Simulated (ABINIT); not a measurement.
# K2Se (Fm-3m): G0W0 with ABINIT, start to end, part 3 of 3

Wanted: ground state, empty states, screening and self-energy for K2Se (Fm-3m).

ABINIT 10.8.3; LDA and many-body steps on it, plane waves. Known limits of the many-body steps: not at the basis limit; no spin-orbit coupling; coarse k mesh.

So far. Step 4 (Empty states on the mesh, 2×2×2 mesh, 73 bands): On this mesh the gap is 1.896 eV. Step 5 (Screening, 2×2×2 mesh, 67 bands, screening to 87.1 eV): Local fields lower ε∞ by 19 %. On a Γ-centred mesh this coarse the value itself is usually too large, while a short band sum pulls it down.

## 6. Self-energy, 2×2×2 mesh, 67 bands, screening to 87.1 eV

The self-energy is evaluated for the states that the input lists, and the levels follow from it, in one-shot runs by the linearised quasiparticle equation.

This step: G0W0 on LDA, plane waves, norm-conserving pseudopotentials.

run.abi

```
acell 3*1.0 Angstrom
rprim 
  0.000000000000 3.838000000000 3.838000000000
  3.838000000000 0.000000000000 3.838000000000
  3.838000000000 3.838000000000 0.000000000000
ntypat 2
znucl 19 34
natom 3
typat 1 1 2
xred 
  0.250000000000 0.250000000000 0.250000000000
  0.750000000000 0.750000000000 0.750000000000
  0.000000000000 0.000000000000 0.000000000000
pp_dirpath "pseudos"
pseudos "K.upf, Se.upf"
ecut 48
ngkpt 2 2 2
nshiftk 1
shiftk 0 0 0
kptopt 1
chksymbreak 0
istwfk *1
occopt 1
irdwfk 1
optdriver 4
nband 67
gwcalctyp 0
ecutsigx 48
symsigma 1
nkptgw 2
kptgw 
  0.5000000000 0.5000000000 0.0000000000
  0.0000000000 0.0000000000 0.0000000000
bdgw 
  20 23
  19 24
ecuteps 3.2
irdscr 1
ppmodel 1
indata_prefix "in"
outdata_prefix "out"
tmpdata_prefix "tmp"
```

Command:

```sh
$ OMP_NUM_THREADS=1 mpirun -n 8 abinit run.abi > log
```

Numbers of over 12 decimals in the logs are rounded to 6 here.

Output:

```text
.Version 10.8.3 of ABINIT. v10.8.2 released Aug 2026.

 Symmetries : space group Fm -3 m (#225); Bravais cF (face-center cubic)
[... echo of the input left out ...]
== DATASET  1 ==================================================================
-   mpi_nproc: 8, omp_nthreads: 1 (-1 if OMP is not activated)

--- !DatasetInfo
iteration_state: {dtset: 1, }
dimensions: {natom: 3, nkpt: 3, mband: 67, nsppol: 1, nspinor: 1, nspden: 1, mpw: 12150, }
cutoff_energies: {ecut:  48.0, pawecutdg:  -1.0, }
electrons: {nelect:   4.20000000E+01, charge:   0.00000000E+00, occopt:   1.00000000E+00, tsmear:   1.00000000E-02, }

 SIGMA: Calculation of the GW corrections

 Based on a program developped by R.W. Godby, V. Olevano, G. Onida, and L. Reining.
 Incorporated in ABINIT by V. Olevano, G.-M. Rignanese, and M. Torrent.
.Using double precision arithmetic ; gwpc =  8

[... cell and pseudopotentials left out ...]
--------------------------------------------------------------------------------

 ==== K-mesh for the wavefunctions ====
 Number of points in the irreducible wedge :     3
[... list of points left out ...]
 Together with 48 symmetry operations and time-reversal symmetry
 yields     8 points in the full Brillouin Zone.

 ==== Q-mesh for screening function ====
 Number of points in the irreducible wedge :     3
[... list of points left out ...]
 Together with 48 symmetry operations and time-reversal symmetry
 yields     8 points in the full Brillouin Zone.

 vcoul_init : cutoff-mode = AUXILIARY_FUNCTION
 q-points for optical limit:   1
     1)      0.000010    0.000020    0.000030
 setmesh: FFT mesh size selected  =    64x   64x   64
          total number of points  =       262144

 Number of electrons calculated from density =   42.0000; Expected =   42.0000
 average of density, n =  0.055044
 r_s =    1.6308
 omega_plasma =   22.6313 [eV]

 === KS Band Gaps ===
  >>>> For spin  1
   Minimum direct gap =   2.0370 [eV], located at k-point      :   0.0000  0.0000  0.0000
   Fundamental gap    =   1.8954 [eV], Top of valence bands at :   0.5000  0.5000  0.0000
                                       Bottom of conduction at :   0.0000  0.0000  0.0000
 SIGMA fundamental parameters:
 PLASMON POLE MODEL  1
 number of plane-waves for SigmaX                12039
 number of plane-waves for SigmaC and W            181
 number of plane-waves for wavefunctions         12039
 number of bands                                    67
 number of independent spin polarizations            1
 number of spinorial components                      1
 number of k-points in IBZ                           3
 number of q-points in IBZ                           3
 number of symmetry operations                      48
 number of k-points in BZ                            8
 number of q-points in BZ                            8
 number of frequencies for dSigma/dE                 9
 frequency step for dSigma/dE [eV]                0.25
 number of omega for Sigma on real axis              0
 max omega for Sigma on real axis  [eV]           0.00
 zcut for avoiding poles [eV]                     0.10

 EPSILON^-1 parameters (SCR file):
 dimension of the eps^-1 matrix on file            181
 dimension of the eps^-1 matrix used               181
 number of plane-waves for wavefunctions         12039
 number of bands                                    67
 number of q-points in IBZ                           3
 number of frequencies                               2
 number of real frequencies                          1
 number of imag frequencies                          1

 matrix elements of self-energy operator (all in [eV])

 Perturbative Calculation

--- !SelfEnergy_ee
iteration_state: {dtset: 1, }
kpoint     : [   0.500,    0.500,    0.000, ]
spin       : 1
KS_gap     :    3.186
QP_gap     :    4.164
Delta_QP_KS:    0.978
data: !SigmaeeData |
     Band     E0 <VxcDFT>   SigX SigC(E0)      Z dSigC/dE  Sig(E)    E-E0       E
       20   1.333 -12.865 -15.166   2.133   0.797  -0.254 -12.999  -0.134   1.198
       21   1.333 -12.865 -15.166   2.133   0.797  -0.254 -12.999  -0.134   1.198
       22   4.519  -6.138  -2.411  -2.722   0.840  -0.191  -5.294   0.843   5.362
       23   6.073  -8.433  -3.605  -2.896   0.832  -0.202  -6.826   1.607   7.680

--- !SelfEnergy_ee
iteration_state: {dtset: 1, }
kpoint     : [   0.000,    0.000,    0.000, ]
spin       : 1
KS_gap     :    2.037
QP_gap     :    3.122
Delta_QP_KS:    1.085
data: !SigmaeeData |
     Band     E0 <VxcDFT>   SigX SigC(E0)      Z dSigC/dE  Sig(E)    E-E0       E
       19   1.191 -12.522 -14.767   2.107   0.798  -0.254 -12.632  -0.110   1.081
       20   1.191 -12.522 -14.767   2.107   0.798  -0.254 -12.632  -0.110   1.081
       21   1.191 -12.522 -14.767   2.107   0.798  -0.254 -12.632  -0.110   1.081
       22   3.228  -7.106  -3.228  -2.714   0.838  -0.194  -6.131   0.975   4.203
       23   6.490  -8.961  -3.837  -2.864   0.831  -0.204  -7.084   1.877   8.367
       24   6.490  -8.961  -3.837  -2.864   0.831  -0.204  -7.084   1.877   8.367

== END DATASET(S) ==============================================================
================================================================================

 -outvars: echo values of variables after computation  --------
           etotal      0.0000000000E+00
            nband          67
             nkpt           3
          spgroup         225
 [... the other variables as echoed above ...]

 Calculation completed.
```

It took 5.1 s on 8 MPI ranks of Arm Neoverse V1, shared host; peak memory 1.5 GiB; 40 s of CPU time.

This step gave:

```yaml
g0w0_gap_on_the_points_computed: 3.005 eV
starting_gap_on_the_mesh: 1.896 eV
k_of_the_valence_top: 0.5, 0.5, 0
k_of_the_conduction_bottom: 0, 0, 0
z_at_the_valence_top: 0.797
z_at_the_conduction_bottom: 0.838
least_direct_g0w0_gap_on_the_computed_points: 3.122 eV
```

The gap on the mesh goes from 1.90 eV to 3.01 eV, a correction of +1.11 eV.

Limits: finite bands, cutoff and mesh; no spin-orbit coupling; coarse k mesh. v1 is the top filled band, c1 the lowest empty one. Levels before and after the correction, in eV, zero at the valence-band top of each column:

```csv
,conduction bottom,valence top
Kohn-Sham,1.90,0.00
G0W0,3.00,0.00
```

```csv
,level,energy (eV)
Kohn-Sham,(0.5 0.5 0) v2-v1,0.000
Kohn-Sham,(0.5 0.5 0) c1,3.187
Kohn-Sham,(0.5 0.5 0) c2,4.740
Kohn-Sham,Γ v3-v1,-0.141
Kohn-Sham,Γ c1,1.896
Kohn-Sham,Γ c2-c3,5.157
G0W0,(0.5 0.5 0) v2-v1,0.000
G0W0,(0.5 0.5 0) c1,4.164
G0W0,(0.5 0.5 0) c2,6.482
G0W0,Γ v3-v1,-0.117
G0W0,Γ c1,3.005
G0W0,Γ c2-c3,7.169
```

## 7. Where the time went

Times are wall times on 8 MPI ranks of Arm Neoverse V1, shared host, good to a factor of about two.

```csv
step,time,share,memory (GiB)
ground state,34 s,23 %,1
bands along the symmetry lines,77 s,51 %,0.93
empty states on the mesh,26 s,17 %,0.68
screening,7.3 s,5 %,1.7
self-energy,5.1 s,3 %,1.5
```

## 8. Summary of results

```json
{
 "LDA gap": "1.90 eV, indirect",
 "G0W0 gap on the mesh": "3.01 eV",
 "GW settings": "2×2×2 mesh, 67 bands, screening to 87.1 eV, Godby-Needs plasmon pole",
 "known limits": "not at the basis limit; no spin-orbit coupling; coarse k mesh"
}
```

In words: G0W0 moves the gap on the mesh from 1.90 eV to 3.01 eV (+1.11 eV), with Z of 0.80 and 0.84 at the edges. Local fields lower the RPA ε∞ on this mesh from 5.56 to 4.53; a Γ-centred mesh this coarse tends to raise both, most where the direct gap is narrow, while a short band sum lowers them. Only 2 of the mesh's irreducible points were corrected, so a valley elsewhere could overtake. The dearest step here is «bands along the symmetry lines». Bands and cutoff are finite, so the gap is not at the basis limit. The miss can reach some tenths of an eV and take either sign; the mesh is an error of its own. In the G0W0 run levels were corrected at 2 k points alone, so a gap called «on the mesh» is the least over those, and an edge elsewhere would be missed. The 2×2×2 mesh is coarse for this cell, which bears on the long-range parts of exchange and screening. The many-body steps are scalar-relativistic: spin-orbit coupling is not in them.

[Paths, hosts, dates, memory and timing lines, banners, echoed tables and standing remarks are left out of the program output.]

[Logs are printed without paths, hosts, clocks, repeated set-up lines and the standing remarks that a program may print on its own settings, such as how far it seeks lower states.]

[Runs of the session that timed out or met a known fault of the program may be left out.]

[Hosts, paths, dates, database ids (printed as entryN), source tags and the programs' standing remarks are cut or masked in the printed files.]

[G0W0 gaps are taken among the corrected bands and points alone; a level outside them can change the order at an edge.]

[Where the unnamed code stands beside ABINIT at settings called matched, ABINIT's density can come from a denser mesh and the files from another edition; pairs whose starting gaps differed by over 0.03 eV were left out, so agreement reads better than it is.]
